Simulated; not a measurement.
**EuZnGe: parallel and opposed starts**

Aim: find out whether EuZnGe carries moments, and which collinear order costs least.

Program: an electronic-structure code. Level of theory: PBEsol with U = 6 eV on Eu f; plane-wave spin-polarised DFT, collinear, default PAW files, self-consistent single point. Results are calculated unless marked as measured.

This is a report of a sequence of runs, with most program output left out.

## (1) Set-up

It takes space group P-6m2 (No. 187, hexagonal). The conventional cell has a = 4.296 Å, b = 4.296 Å, c = 4.463 Å, α = 90.00°, β = 90.00°, γ = 120.00°. Eu has 6 Zn at 3.34 Å and 6 Ge at 3.34 Å nearest. Nearest to Zn lie 3 Ge at 2.48 Å and 6 Eu at 3.34 Å. Nearest to Ge lie 3 Zn at 2.48 Å and 6 Eu at 3.34 Å. Farther neighbours are not listed.

## (2) Order 1, typed as ferro +

The first start has every moment pointing the same way.

input.yaml

```yaml
crystal:
  lattice:
    - [4.2956491117, 0.0, 0.0]
    - [-2.1478245558, 3.7201412564, 0.0]
    - [0.0, 0.0, 4.463422]
  atoms:
    - { symbol: Eu, position: [0.0, 0.0, 0.0], spin: 7.0 }
    - { symbol: Zn, position: [0.33333333, 0.66666667, 0.5] }
    - { symbol: Ge, position: [0.66666667, 0.33333333, 0.5] }
magnetization:
  spin_polarized: true
kpoints:
  mp_grid: { grid: [10, 10, 10] }
hamiltonian:
  xc: pbesol
  hubbard:
    sites: [{ species: Eu, l: f, u_eff: 6.0 }]
    projectors: ortho-atomic
scf:
  occupations: { method: fermi_dirac, width: 0.1 }
  lower_state_search: "off"
checkpoint:
  write: ground.run
  compress: false
  write_wavefunctions: false
  write_every: 100000
```

On the command line:

```console
> dft run input.yaml --threads 4 --pin off --max-ram 8192MiB --backend cpu --events-out ev --progress --plain --runs-dir out
```

Run time: 15 s. Hardware: 4 threads of Arm Neoverse V2, shared host; peak memory 0.61 GiB; 58 s of CPU time.

Site moment by atom:

```tsv
atom	site moment (μB)
Eu1	6.96
Zn2	0.01
Ge3	-0.03
```

The run ends ferromagnetic, with moments up to 6.96 μB.

## (3) Run 2 (antiferro q=(0,1/2,0) +−)

Wavevectors q are in fractions of the reciprocal vectors of the first cell as typed.

Opposed moments come next; the k mesh has the same density, so that energies compare.

The cell is doubled to 6 atoms to hold this order.

input.yaml, the sections that differ from step 2:

```yaml
crystal:
  lattice:
    - [4.2956491117, 0.0, 0.0]
    - [-4.2956491116, 7.4402825128, 0.0]
    - [0.0, 0.0, 4.463422]
  atoms:
    - { symbol: Eu, position: [0.0, 0.0, 0.0], spin: 7.0 }
    - { symbol: Eu, position: [0.0, 0.5, 0.0], spin: -7.0 }
    - { symbol: Zn, position: [0.33333333, 0.333333335, 0.5] }
    - { symbol: Zn, position: [0.33333333, 0.833333335, 0.5] }
    - { symbol: Ge, position: [0.66666667, 0.166666665, 0.5] }
    - { symbol: Ge, position: [0.66666667, 0.666666665, 0.5] }
kpoints:
  mp_grid: { grid: [10, 5, 10] }
output:
  write_density: true
  write_potential: true
  elf: true
  volumetric_format: npy
# magnetization, hamiltonian, scf, checkpoint: as in step 2
```

Wall time 50 s (4 threads); peak memory 1.5 GiB.

Site moment by atom:

```tsv
atom	site moment (μB)
Eu1	6.95
Eu2	-6.95
Zn3	-0.01
Zn4	0.01
Ge5	-0.01
Ge6	0.01
```

The run ends antiferromagnetic, with moments up to 6.95 μB, 3.43 meV an atom above the first run in free energy.

## (4) Start 3: antiferro q=(0,0,1/2) +−

A self-consistent run from these starting moments shows which magnetic state they lead to.

The cell is doubled to 6 atoms to hold this order.

This run holds the same structure in another cell (b 8.591 → 4.296 Å, c 4.463 → 8.927 Å).

input.yaml, the sections that differ from step 3:

```yaml
crystal:
  lattice:
    - [4.2956491117, 0.0, 0.0]
    - [-2.1478245558, 3.7201412564, 0.0]
    - [0.0, 0.0, 8.926844]
  atoms:
    - { symbol: Eu, position: [0.0, 0.0, 0.0], spin: 7.0 }
    - { symbol: Eu, position: [0.0, 0.0, 0.5], spin: -7.0 }
    - { symbol: Zn, position: [0.33333333, 0.66666667, 0.25] }
    - { symbol: Zn, position: [0.33333333, 0.66666667, 0.75] }
    - { symbol: Ge, position: [0.66666667, 0.33333333, 0.25] }
    - { symbol: Ge, position: [0.66666667, 0.33333333, 0.75] }
kpoints:
  mp_grid: { grid: [10, 10, 5] }
# magnetization, hamiltonian, scf, checkpoint: as in step 3
# output: removed
```

It took 18 s on 4 threads; peak memory 0.88 GiB; 69 s of CPU time.

Site moment by atom:

```tsv
atom	site moment (μB)
Eu1	6.95
Eu2	-6.95
Zn3	0.00
Zn4	0.00
Ge5	0.00
Ge6	0.00
```

The run ends antiferromagnetic, with moments up to 6.95 μB, 4.00 meV an atom above the first run in free energy.

## (5) Start 4: antiferro q=(0,1/2,1/2) +−

The density is converged from the given moments; the state reached depends on that start.

The cell is doubled to 6 atoms to hold this order.

This run holds the same structure in another cell (b 4.296 → 8.591 Å, c 8.927 → 6.195 Å, α 90.0 → 46.1°, β 90.0 → 110.3°).

input.yaml, the sections that differ from step 4:

```yaml
crystal:
  lattice:
    - [4.2956491117, 0.0, 0.0]
    - [-4.2956491116, 7.4402825128, 0.0]
    - [-2.1478245558, 3.7201412564, 4.463422]
  atoms:
    - { symbol: Eu, position: [0.0, 0.0, 0.0], spin: 7.0 }
    - { symbol: Eu, position: [0.0, 0.5, 0.0], spin: -7.0 }
    - { symbol: Zn, position: [0.33333333, 0.083333335, 0.5] }
    - { symbol: Zn, position: [0.33333333, 0.583333335, 0.5] }
    - { symbol: Ge, position: [0.66666667, 0.916666665, 0.5] }
    - { symbol: Ge, position: [0.66666667, 0.416666665, 0.5] }
kpoints:
  mp_grid: { grid: [10, 5, 10] }
# magnetization, hamiltonian, scf, checkpoint: as in step 4
```

It took 34 s on 4 threads; peak memory 1.4 GiB; 2.2 min of CPU time.

The run ends antiferromagnetic, with moments up to 6.94 μB, 4.46 meV an atom above the first run in free energy.

## (6) Energies of the orders

Lowest of the starts tried; no proof of the ground state. Ranking, by row:

```tsv
typed order	final state	order kept	energy over the lowest (meV an atom)	energy (meV a magnetic atom)	largest moment (μB)	net moment (μB a cell)	atoms
ferro +	ferromagnetic	yes	0	0	6.956	7.171	3
antiferro q=(0,1/2,0) +-	antiferromagnetic	yes	3.434	10.3	6.946	0	6
antiferro q=(0,0,1/2) +-	antiferromagnetic	yes	3.998	11.99	6.945	0	6
antiferro q=(0,1/2,1/2) +-	antiferromagnetic	yes	4.459	13.38	6.938	0	6
```

## (7) Do the couplings give these energies?

Couplings from a run on the lowest state (constrained moments), the nearest shells, then any above a tenth of the largest J:

```tsv
pair	distance (Å)	mean J (meV)	range within the shell (meV)
Eu–Eu	4.30	0.541	0
Eu–Eu	4.46	0.905	0
Eu–Eu	6.19	0.107	0
Eu–Eu	7.44	0.0174	0
Eu–Eu	8.59	-0.00765	0
Eu–Eu	8.68	0.131	0
Eu–Eu	8.93	-0.0411	0
Eu–Eu	9.68	0.0343	0
```

With E = −Σ J e·e over ordered pairs, summed pair by pair out to 11.37 Å, the orders cost (meV a magnetic atom):

```tsv
typed order	self-consistent	from the couplings
ferro +	0.0	0.0
antiferro q=(0,1/2,0) +-	10.3	8.6
antiferro q=(0,0,1/2) +-	12.0	10.2
antiferro q=(0,1/2,1/2) +-	13.4	11.2
```

## (8) Results

- lowest state found: ferromagnetic (typed ferro +)
- largest site moment in that state: 6.96 μB
- net moment a cell in that state: 7.17 μB
- next state: antiferromagnetic, 10.3 meV a magnetic atom higher

In words: Of the runs that finished, the ferromagnetic state from the start «ferro +» lies lowest, with moments up to 6.96 μB, 10 meV a magnetic atom below the next, an antiferromagnetic state. The moments on Eu change by no more than 1 % between the orders, so they keep their size. The couplings rank the orders as the self-consistent runs do; the largest miss is 2.22 meV, on an order at 13.4 meV.

**Limits.** Only free energies at a smearing of 0.1 eV are compared; with states at the Fermi level the differences shift at zero width. Only 4 distinct collinear end states were compared; further patterns, canted and longer-period orders are not in the ranking. The cell is a computed entry of a database, at its computed volume; whether it is the phase that this substance takes at low temperature was not checked, so the results belong to this structure alone. The program's own search for lower states was off in the run that this rests on. The 4f shell is half filled, so it carries no orbital moment to first order.

[Logs and program files are shortened in this print: banners, set-up blocks, solver, clock and traceback lines can be left out without a mark of their own.]

[Logs are printed without paths, hosts, clocks, repeated set-up lines and the standing remarks that a program may print on its own settings, such as how far it seeks lower states.]

[Hosts, paths, dates, database ids (printed as entryN), source tags and the programs' standing remarks are cut or masked in the printed files.]

[Where a cell is said to come from a database of computed structures, the database is the Materials Project.]
